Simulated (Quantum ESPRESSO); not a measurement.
# AlAs (F-43m): converging a phonon run, part 5 of 8

Wanted: convergence of the phonon frequencies of AlAs (F-43m).

Quantum ESPRESSO 7.5; DFT LDA, scalar-relativistic, plane waves, PseudoDojo norm-conserving pseudopotentials.

So far. Step 19 (The series together: ecutwfc): The optical modes lie up to 39.3 cm⁻¹ from the reference run of the series, and 0.06 cm⁻¹ in the run next to it. These are the frequencies of ph.x before the sum rule. Step 30 (Linear response at Γ, k mesh 12×12×12): The highest optical mode without the LO-TO term lies at 358.9 cm⁻¹, -0.0 from the run before. The relaxed cell has a = 5.624 Å (conventional setting).

### Step 31. Self-consistent run for the response, k mesh 16×16×16

scf.in

```
 &control
    calculation='scf',
    prefix='x',
    outdir='./tmp',
    pseudo_dir='./pseudo',
    tprnfor=.true.,
    tstress=.true.,
 /
 &system
    ibrav=2,
    celldm(1)=10.62802548,
    nat=2,
    ntyp=2,
    ecutwfc=80.0,
    occupations='fixed',
    nbnd=11,
 /
 &electrons
    conv_thr=1.0d-12,
    mixing_beta=0.7,
    electron_maxstep=100,
 /
ATOMIC_SPECIES
 Al     26.9815  Al.upf
 As     74.9216  As.upf
ATOMIC_POSITIONS crystal
 Al     0.000000000   0.000000000   0.000000000
 As     0.250000000   0.250000000   0.250000000
K_POINTS automatic
 16 16 16 0 0 0
```

The run is started by

```bash
OMP_NUM_THREADS=1 mpirun -n 4 pw.x -nk 4 -in scf.in > scf.out
```

Output:

```text
[banners, grids, parts of the stress and lines that vanish by symmetry left out]
[banner, memory and clock lines left out]
Program PWSCF v.7.5

[...]
kinetic-energy cutoff     =      80.0000  Ry
     charge density cutoff     =     320.0000  Ry
     scf convergence threshold =      1.0E-12
[...]
Exchange-correlation= SLA  PW   NOGX NOGC
                           (   1   4   0   0   0   0   0)
[...]
24 Sym. Ops. (no inversion) found
[...]
number of k points=   145
[...]
c_bands:  1 eigenvalues not converged
     c_bands:  1 eigenvalues not converged
     c_bands:  1 eigenvalues not converged
[...]
End of self-consistent calculation
[...]
highest occupied, lowest unoccupied level (ev):     6.4629    7.7856
!    total energy              =    -216.74450064 Ry
[...]
convergence has been achieved in  11 iterations
[...]
atom    1 type  1   force =     0.00000000    0.00000000   -0.00000000
     atom    2 type  2   force =     0.00000000   -0.00000000    0.00000000
     Total force =     0.000000     Total SCF correction =     0.000000
[...]
total   stress  (Ry/bohr**3)                   (kbar)     P=       -1.19
[...]
XML data file, charge density, pseudopotentials, collected wavefunctions
```

It took 36 s on 4 MPI ranks of Arm Neoverse V1, shared host.

### Step 32. Linear response at Γ, k mesh 16×16×16

It starts from a fresh copy of the ground state of step 31.

ph.in

```
phonons
 &inputph
    prefix='x',
    outdir='./tmp',
    fildyn='s.dyn',
    tr2_ph=1.0d-18,
    epsil=.true.,
 /
0.000000000000 0.000000000000 0.000000000000
```

The run is started by

```bash
OMP_NUM_THREADS=1 mpirun -n 4 ph.x -nk 4 -in ph.in > ph.out
```

Output:

```text
[banners, grids, parts of the stress and lines that vanish by symmetry left out]
[banner, memory and clock lines left out]
Program PHONON v.7.5

[...]
Exchange-correlation= PW
                           (   1   4   0   0   0   0   0)
[...]
kinetic-energy cut-off    =      80.0000  Ry
     charge density cut-off    =     320.0000  Ry
     convergence threshold     =      1.0E-18
[...]
Exchange-correlation= PW
                           (   1   4   0   0   0   0   0)
[...]
q = (   0.0000000   0.0000000   0.0000000 )
     25 Sym.Ops. (with q -> -q+G )
     G cutoff =  915.5781  (  29003 G-vectors)     FFT grid: ( 45, 45, 45)
     number of k points=   145
[...]
Mode symmetry, T_d (-43m)  point group:
[...]
Dielectric constant
[...]
End of electric fields calculation
          Dielectric constant in cartesian axis
          (       9.402424818      -0.000000000       0.000000000 )
[...]
Ey  (        0.00000        2.13133        0.00000 )
      Ez  (        0.00000        0.00000        2.13133 )
           atom    2  As    Mean Z*:       -2.13278
      Ex  (       -2.13278        0.00000       -0.00000 )
      Ey  (        0.00000       -2.13278        0.00000 )
      Ez  (       -0.00000        0.00000       -2.13278 )
          Effective charges Sum: Mean:       -0.00145
[...]
Effective charges (d Force / dE) in cartesian axis with asr applied:
           atom    1  Al    Mean Z*:        2.13206
[...]
atom    2  As    Mean Z*:       -2.13206
[...]
q = (    0.000000000   0.000000000   0.000000000 )
[...]
freq (    1) =       0.120250 [THz] =       4.011119 [cm-1]
     freq (    2) =       0.120250 [THz] =       4.011119 [cm-1]
     freq (    3) =       0.120250 [THz] =       4.011119 [cm-1]
     freq (    4) =      10.759730 [THz] =     358.905954 [cm-1]
     freq (    5) =      10.759730 [THz] =     358.905954 [cm-1]
     freq (    6) =      10.759730 [THz] =     358.905954 [cm-1]
[...]
Mode symmetry, T_d (-43m)  point group:
     freq (   1-   3) =          4.0  [cm-1]   --> T_2  G_15 P_4   I+R
     freq (   4-   6) =        358.9  [cm-1]   --> T_2  G_15 P_4   I+R
```

The job ended after 14 min (4 MPI ranks; 55 min of CPU time).

The highest optical mode without the LO-TO term lies at 358.9 cm⁻¹, +0.0 from the run before.

### Step 33. The series together: k divisions

No sum rule. Series, by row:

```csv
k divisions (longest),mode 1 (cm⁻¹),mode 2 (cm⁻¹),mode 3 (cm⁻¹),mode 4 (cm⁻¹),mode 5 (cm⁻¹),mode 6 (cm⁻¹),mean ε∞,pressure (GPa),CPU time (s)
2,3.73,3.73,3.73,366.3,366.3,366.3,52.17,5.15,136.3
3,3.02,3.02,3.02,361.9,361.9,361.9,24.65,1.03,121.3
4,3.24,3.24,3.24,360.1,360.1,360.1,16.37,0.18,213.5
6,2.4,2.4,2.4,359.1,359.1,359.1,11.27,-0.1,407.9
8,2.33,2.33,2.33,358.9,358.9,358.9,9.961,-0.12,760.5
12,4.08,4.08,4.08,358.9,358.9,358.9,9.454,-0.12,1693
16,4.01,4.01,4.01,358.9,358.9,358.9,9.402,-0.12,3448
```

Shifts of the modes along the series. The frequency less that of the tightest run, optical mode 1 by k divisions:

| k divisions | frequency less that of the tightest run, optical mode 1 (cm⁻¹) |
| --- | --- |
| 2.00 | 7.39 |
| 3.00 | 3.02 |
| 4.00 | 1.22 |
| 6.00 | 0.2 |
| 8.00 | 0.04 |
| 12.00 | 0 |
| 16.00 | 0 |

The optical modes lie up to 7.4 cm⁻¹ from the reference run of the series, and 0.00 cm⁻¹ in the run next to it. These are the frequencies of ph.x before the sum rule.

### Step 34. Ground state, ecutrho 320 Ry

Changes to scf.in since step 31:

```diff
@@ -29,2 +29,2 @@
 K_POINTS automatic
- 16 16 16 0 0 0
+ 12 12 12 0 0 0
```

The run is started by

```bash
OMP_NUM_THREADS=1 mpirun -n 4 pw.x -nk 4 -in scf.in > scf.out
```

Output:

```text
[banners, grids, parts of the stress and lines that vanish by symmetry left out]
[banner, memory and clock lines left out]
Program PWSCF v.7.5

[...]
kinetic-energy cutoff     =      80.0000  Ry
     charge density cutoff     =     320.0000  Ry
     scf convergence threshold =      1.0E-12
[...]
Exchange-correlation= SLA  PW   NOGX NOGC
                           (   1   4   0   0   0   0   0)
[...]
24 Sym. Ops. (no inversion) found
[...]
number of k points=    72
[...]
End of self-consistent calculation
[...]
highest occupied, lowest unoccupied level (ev):     6.4629    7.7857
!    total energy              =    -216.74449647 Ry
[...]
convergence has been achieved in  11 iterations
[...]
atom    1 type  1   force =     0.00000000   -0.00000000    0.00000000
     atom    2 type  2   force =     0.00000000    0.00000000    0.00000000
     Total force =     0.000000     Total SCF correction =     0.000000
[...]
total   stress  (Ry/bohr**3)                   (kbar)     P=       -1.19
[...]
XML data file, charge density, pseudopotentials, collected wavefunctions
```

The job ended after 19 s (4 MPI ranks).

### Step 35. Linear response at Γ, ecutrho 320 Ry

The density cutoff sets the real-space grid. Four times the wave cutoff is exact for the density of norm-conserving files; finer grids help exchange and correlation, core corrections and augmentation charges.

It starts from a fresh copy of the ground state of step 34.

ph.in is that of step 32.

The run is started by

```bash
OMP_NUM_THREADS=1 mpirun -n 4 ph.x -nk 4 -in ph.in > ph.out
```

Output:

```text
[banners, grids, parts of the stress and lines that vanish by symmetry left out]
[banner, memory and clock lines left out]
Program PHONON v.7.5

[...]
Exchange-correlation= PW
                           (   1   4   0   0   0   0   0)
[...]
kinetic-energy cut-off    =      80.0000  Ry
     charge density cut-off    =     320.0000  Ry
     convergence threshold     =      1.0E-18
[...]
Exchange-correlation= PW
                           (   1   4   0   0   0   0   0)
[...]
q = (   0.0000000   0.0000000   0.0000000 )
     25 Sym.Ops. (with q -> -q+G )
     G cutoff =  915.5781  (  29003 G-vectors)     FFT grid: ( 45, 45, 45)
     number of k points=    72
[...]
Mode symmetry, T_d (-43m)  point group:
[...]
Dielectric constant
[...]
End of electric fields calculation
          Dielectric constant in cartesian axis
          (       9.454206415       0.000000000      -0.000000000 )
          (       0.000000000       9.454206415      -0.000000000 )
          (       0.000000000      -0.000000000       9.454206415 )
          Effective charges (d Force / dE) in cartesian axis without acoustic sum rule applied (asr)
           atom    1  Al    Mean Z*:        2.13013
      Ex  (        2.13013       -0.00000        0.00000 )
      Ey  (       -0.00000        2.13013        0.00000 )
      Ez  (       -0.00000        0.00000        2.13013 )
           atom    2  As    Mean Z*:       -2.13690
      Ex  (       -2.13690        0.00000        0.00000 )
      Ey  (        0.00000       -2.13690        0.00000 )
      Ez  (        0.00000        0.00000       -2.13690 )
          Effective charges Sum: Mean:       -0.00678
[...]
Effective charges (d Force / dE) in cartesian axis with asr applied:
           atom    1  Al    Mean Z*:        2.13352
[...]
atom    2  As    Mean Z*:       -2.13352
[...]
Representation #   1 modes #   1   2   3
[...]
End of self-consistent calculation
     Convergence has been achieved
     Representation #   2 modes #   4   5   6
[...]
[... iterations left out ...]
      iter #   5   av.it.:  15.1
      thresh= 6.209E-08 alpha_mix =  0.700 |ddv_scf|^2 =  1.496E-15
```

Elapsed: 6.2 min, on 4 MPI ranks.

The run was cut off at its time limit.

### Step 36. Self-consistent run for the response, ecutrho 480 Ry

Changes to scf.in since step 34:

```diff
@@ -14,2 +14,3 @@
     ecutwfc=80.0,
+    ecutrho=480.0,
     occupations='fixed',
```

The run is started by

```bash
OMP_NUM_THREADS=1 mpirun -n 4 pw.x -nk 4 -in scf.in > scf.out
```

Output:

```text
[banners, grids, parts of the stress and lines that vanish by symmetry left out]
[banner, memory and clock lines left out]
Program PWSCF v.7.5

[...]
kinetic-energy cutoff     =      80.0000  Ry
     charge density cutoff     =     480.0000  Ry
     scf convergence threshold =      1.0E-12
[...]
Exchange-correlation= SLA  PW   NOGX NOGC
                           (   1   4   0   0   0   0   0)
[...]
24 Sym. Ops. (no inversion) found
[...]
number of k points=    72
[...]
End of self-consistent calculation
[...]
highest occupied, lowest unoccupied level (ev):     6.4629    7.7857
!    total energy              =    -216.74449646 Ry
[...]
convergence has been achieved in  11 iterations
[...]
atom    1 type  1   force =     0.00000000    0.00000000    0.00000000
     atom    2 type  2   force =     0.00000000    0.00000000    0.00000000
     Total force =     0.000000     Total SCF correction =     0.000000
[...]
total   stress  (Ry/bohr**3)                   (kbar)     P=       -1.19
[...]
XML data file, charge density, pseudopotentials, collected wavefunctions
```

Run time: 19 s. Hardware: 4 MPI ranks.

### Step 37. Zone-centre response, ecutrho 480 Ry

It starts from a fresh copy of the ground state of step 36.

ph.in is that of step 35.

The run is started by

```bash
OMP_NUM_THREADS=1 mpirun -n 4 ph.x -nk 4 -in ph.in > ph.out
```

Output:

```text
[banners, grids, parts of the stress and lines that vanish by symmetry left out]
[banner, memory and clock lines left out]
Program PHONON v.7.5

[...]
Exchange-correlation= PW
                           (   1   4   0   0   0   0   0)
[...]
kinetic-energy cut-off    =      80.0000  Ry
     charge density cut-off    =     480.0000  Ry
     convergence threshold     =      1.0E-18
[...]
Exchange-correlation= PW
                           (   1   4   0   0   0   0   0)
[...]
q = (   0.0000000   0.0000000   0.0000000 )
     25 Sym.Ops. (with q -> -q+G )
     G cutoff = 1373.3672  (  53377 G-vectors)     FFT grid: ( 54, 54, 54)
     G cutoff =  915.5781  (  29003 G-vectors)  smooth grid: ( 45, 45, 45)
     number of k points=    72
[...]
Mode symmetry, T_d (-43m)  point group:
[...]
Dielectric constant
[...]
End of electric fields calculation
          Dielectric constant in cartesian axis
[...]
Ey  (        0.00000        2.13013        0.00000 )
      Ez  (       -0.00000        0.00000        2.13013 )
           atom    2  As    Mean Z*:       -2.13690
      Ex  (       -2.13690        0.00000        0.00000 )
      Ey  (        0.00000       -2.13690        0.00000 )
      Ez  (        0.00000        0.00000       -2.13690 )
          Effective charges Sum: Mean:       -0.00678
[...]
Effective charges (d Force / dE) in cartesian axis with asr applied:
           atom    1  Al    Mean Z*:        2.13352
[...]
atom    2  As    Mean Z*:       -2.13352
[...]
q = (    0.000000000   0.000000000   0.000000000 )
[...]
freq (    1) =       0.122129 [THz] =       4.073801 [cm-1]
     freq (    2) =       0.122129 [THz] =       4.073801 [cm-1]
     freq (    3) =       0.122129 [THz] =       4.073801 [cm-1]
     freq (    4) =      10.759874 [THz] =     358.910770 [cm-1]
     freq (    5) =      10.759874 [THz] =     358.910770 [cm-1]
     freq (    6) =      10.759874 [THz] =     358.910770 [cm-1]
[...]
Mode symmetry, T_d (-43m)  point group:
     freq (   1-   3) =          4.1  [cm-1]   --> T_2  G_15 P_4   I+R
     freq (   4-   6) =        358.9  [cm-1]   --> T_2  G_15 P_4   I+R
```

It took 6.9 min on 4 MPI ranks.

The highest optical mode without the LO-TO term lies at 358.9 cm⁻¹.

### Step 38. Self-consistent run for the response, ecutrho 640 Ry

Changes to scf.in since step 36:

```diff
@@ -14,3 +14,3 @@
     ecutwfc=80.0,
-    ecutrho=480.0,
+    ecutrho=640.0,
     occupations='fixed',
```

The run is started by

```bash
OMP_NUM_THREADS=1 mpirun -n 4 pw.x -nk 4 -in scf.in > scf.out
```

Output:

```text
[banners, grids, parts of the stress and lines that vanish by symmetry left out]
[banner, memory and clock lines left out]
Program PWSCF v.7.5

[...]
kinetic-energy cutoff     =      80.0000  Ry
     charge density cutoff     =     640.0000  Ry
     scf convergence threshold =      1.0E-12
[...]
Exchange-correlation= SLA  PW   NOGX NOGC
                           (   1   4   0   0   0   0   0)
[...]
24 Sym. Ops. (no inversion) found
[...]
number of k points=    72
[...]
End of self-consistent calculation
[...]
highest occupied, lowest unoccupied level (ev):     6.4629    7.7857
!    total energy              =    -216.74449646 Ry
[...]
convergence has been achieved in  11 iterations
[...]
atom    1 type  1   force =     0.00000000    0.00000000    0.00000000
     atom    2 type  2   force =     0.00000000   -0.00000000    0.00000000
     Total force =     0.000000     Total SCF correction =     0.000000
[...]
total   stress  (Ry/bohr**3)                   (kbar)     P=       -1.19
[...]
XML data file, charge density, pseudopotentials, collected wavefunctions
```

Wall time 19 s (4 MPI ranks); 75 s of CPU time.

### Step 39. Zone-centre response, ecutrho 640 Ry

It starts from a fresh copy of the ground state of step 38.

ph.in is that of step 37.

The run is started by

```bash
OMP_NUM_THREADS=1 mpirun -n 4 ph.x -nk 4 -in ph.in > ph.out
```

Output:

```text
[banners, grids, parts of the stress and lines that vanish by symmetry left out]
[banner, memory and clock lines left out]
Program PHONON v.7.5

[...]
Exchange-correlation= PW
                           (   1   4   0   0   0   0   0)
[...]
kinetic-energy cut-off    =      80.0000  Ry
     charge density cut-off    =     640.0000  Ry
     convergence threshold     =      1.0E-18
[...]
Exchange-correlation= PW
                           (   1   4   0   0   0   0   0)
[...]
q = (   0.0000000   0.0000000   0.0000000 )
     25 Sym.Ops. (with q -> -q+G )
     G cutoff = 1831.1563  (  81931 G-vectors)     FFT grid: ( 64, 64, 64)
     G cutoff =  915.5781  (  29003 G-vectors)  smooth grid: ( 45, 45, 45)
     number of k points=    72
[...]
Mode symmetry, T_d (-43m)  point group:
[...]
Dielectric constant
[...]
End of electric fields calculation
          Dielectric constant in cartesian axis
[...]
Ey  (        0.00000        2.13013        0.00000 )
      Ez  (        0.00000        0.00000        2.13013 )
           atom    2  As    Mean Z*:       -2.13702
      Ex  (       -2.13702       -0.00000       -0.00000 )
      Ey  (       -0.00000       -2.13702       -0.00000 )
      Ez  (       -0.00000       -0.00000       -2.13702 )
          Effective charges Sum: Mean:       -0.00689
[...]
Effective charges (d Force / dE) in cartesian axis with asr applied:
           atom    1  Al    Mean Z*:        2.13358
[...]
atom    2  As    Mean Z*:       -2.13358
[...]
q = (    0.000000000   0.000000000   0.000000000 )
[...]
freq (    1) =       0.122178 [THz] =       4.075409 [cm-1]
     freq (    2) =       0.122178 [THz] =       4.075409 [cm-1]
     freq (    3) =       0.122178 [THz] =       4.075409 [cm-1]
     freq (    4) =      10.759874 [THz] =     358.910771 [cm-1]
     freq (    5) =      10.759874 [THz] =     358.910771 [cm-1]
     freq (    6) =      10.759874 [THz] =     358.910771 [cm-1]
[...]
Mode symmetry, T_d (-43m)  point group:
     freq (   1-   3) =          4.1  [cm-1]   --> T_2  G_15 P_4   I+R
     freq (   4-   6) =        358.9  [cm-1]   --> T_2  G_15 P_4   I+R
```

It took 6.8 min on 4 MPI ranks; 27 min of CPU time.

The highest optical mode without the LO-TO term lies at 358.9 cm⁻¹, +0.0 from the run before.

### Step 40. Self-consistent run for the response, ecutrho 800 Ry

Changes to scf.in since step 38:

```diff
@@ -14,3 +14,3 @@
     ecutwfc=80.0,
-    ecutrho=640.0,
+    ecutrho=800.0,
     occupations='fixed',
```

The run is started by

```bash
OMP_NUM_THREADS=1 mpirun -n 4 pw.x -nk 4 -in scf.in > scf.out
```

Output:

```text
[banners, grids, parts of the stress and lines that vanish by symmetry left out]
[banner, memory and clock lines left out]
Program PWSCF v.7.5

[...]
kinetic-energy cutoff     =      80.0000  Ry
     charge density cutoff     =     800.0000  Ry
     scf convergence threshold =      1.0E-12
[...]
Exchange-correlation= SLA  PW   NOGX NOGC
                           (   1   4   0   0   0   0   0)
[...]
24 Sym. Ops. (no inversion) found
[...]
number of k points=    72
[...]
End of self-consistent calculation
[...]
highest occupied, lowest unoccupied level (ev):     6.4629    7.7857
!    total energy              =    -216.74449646 Ry
[...]
convergence has been achieved in  11 iterations
[...]
atom    1 type  1   force =    -0.00000000    0.00000000    0.00000000
     atom    2 type  2   force =     0.00000000    0.00000000   -0.00000000
     Total force =     0.000000     Total SCF correction =     0.000000
[...]
total   stress  (Ry/bohr**3)                   (kbar)     P=       -1.19
[...]
XML data file, charge density, pseudopotentials, collected wavefunctions
```

Run time: 19 s. Hardware: 4 MPI ranks; 77 s of CPU time.

### Step 41. Linear response at Γ, ecutrho 800 Ry

It starts from a fresh copy of the ground state of step 40.

ph.in is that of step 39.

The run is started by

```bash
OMP_NUM_THREADS=1 mpirun -n 4 ph.x -nk 4 -in ph.in > ph.out
```

Output:

```text
[banners, grids, parts of the stress and lines that vanish by symmetry left out]
[banner, memory and clock lines left out]
Program PHONON v.7.5

[...]
Exchange-correlation= PW
                           (   1   4   0   0   0   0   0)
[...]
kinetic-energy cut-off    =      80.0000  Ry
     charge density cut-off    =     800.0000  Ry
     convergence threshold     =      1.0E-18
[...]
Exchange-correlation= PW
                           (   1   4   0   0   0   0   0)
[...]
q = (   0.0000000   0.0000000   0.0000000 )
     25 Sym.Ops. (with q -> -q+G )
     G cutoff = 2288.9454  ( 114523 G-vectors)     FFT grid: ( 72, 72, 72)
     G cutoff =  915.5781  (  29003 G-vectors)  smooth grid: ( 45, 45, 45)
     number of k points=    72
[...]
Mode symmetry, T_d (-43m)  point group:
[...]
Dielectric constant
[...]
End of electric fields calculation
          Dielectric constant in cartesian axis
[...]
Ey  (       -0.00000        2.13013        0.00000 )
      Ez  (       -0.00000        0.00000        2.13013 )
           atom    2  As    Mean Z*:       -2.13702
      Ex  (       -2.13702       -0.00000        0.00000 )
      Ey  (       -0.00000       -2.13702        0.00000 )
      Ez  (        0.00000       -0.00000       -2.13702 )
          Effective charges Sum: Mean:       -0.00689
[...]
Effective charges (d Force / dE) in cartesian axis with asr applied:
           atom    1  Al    Mean Z*:        2.13358
[...]
atom    2  As    Mean Z*:       -2.13358
[...]
q = (    0.000000000   0.000000000   0.000000000 )
[...]
freq (    1) =       0.122192 [THz] =       4.075899 [cm-1]
     freq (    2) =       0.122192 [THz] =       4.075899 [cm-1]
     freq (    3) =       0.122192 [THz] =       4.075899 [cm-1]
     freq (    4) =      10.759874 [THz] =     358.910772 [cm-1]
     freq (    5) =      10.759874 [THz] =     358.910772 [cm-1]
     freq (    6) =      10.759874 [THz] =     358.910772 [cm-1]
[...]
Mode symmetry, T_d (-43m)  point group:
     freq (   1-   3) =          4.1  [cm-1]   --> T_2  G_15 P_4   I+R
     freq (   4-   6) =        358.9  [cm-1]   --> T_2  G_15 P_4   I+R
```

Wall time 7 min (4 MPI ranks).

The highest optical mode without the LO-TO term lies at 358.9 cm⁻¹, +0.0 from the run before.

(Part 5 of 8 ends here.)

[Host names and launcher messages were left out of these logs when they were recorded.]

[Logs are printed without paths, hosts, clocks, repeated set-up lines and the standing remarks that a program may print on its own settings, such as how far it seeks lower states.]

[Hosts, paths, dates, database ids (printed as entryN), source tags and the programs' standing remarks are cut or masked in the printed files.]
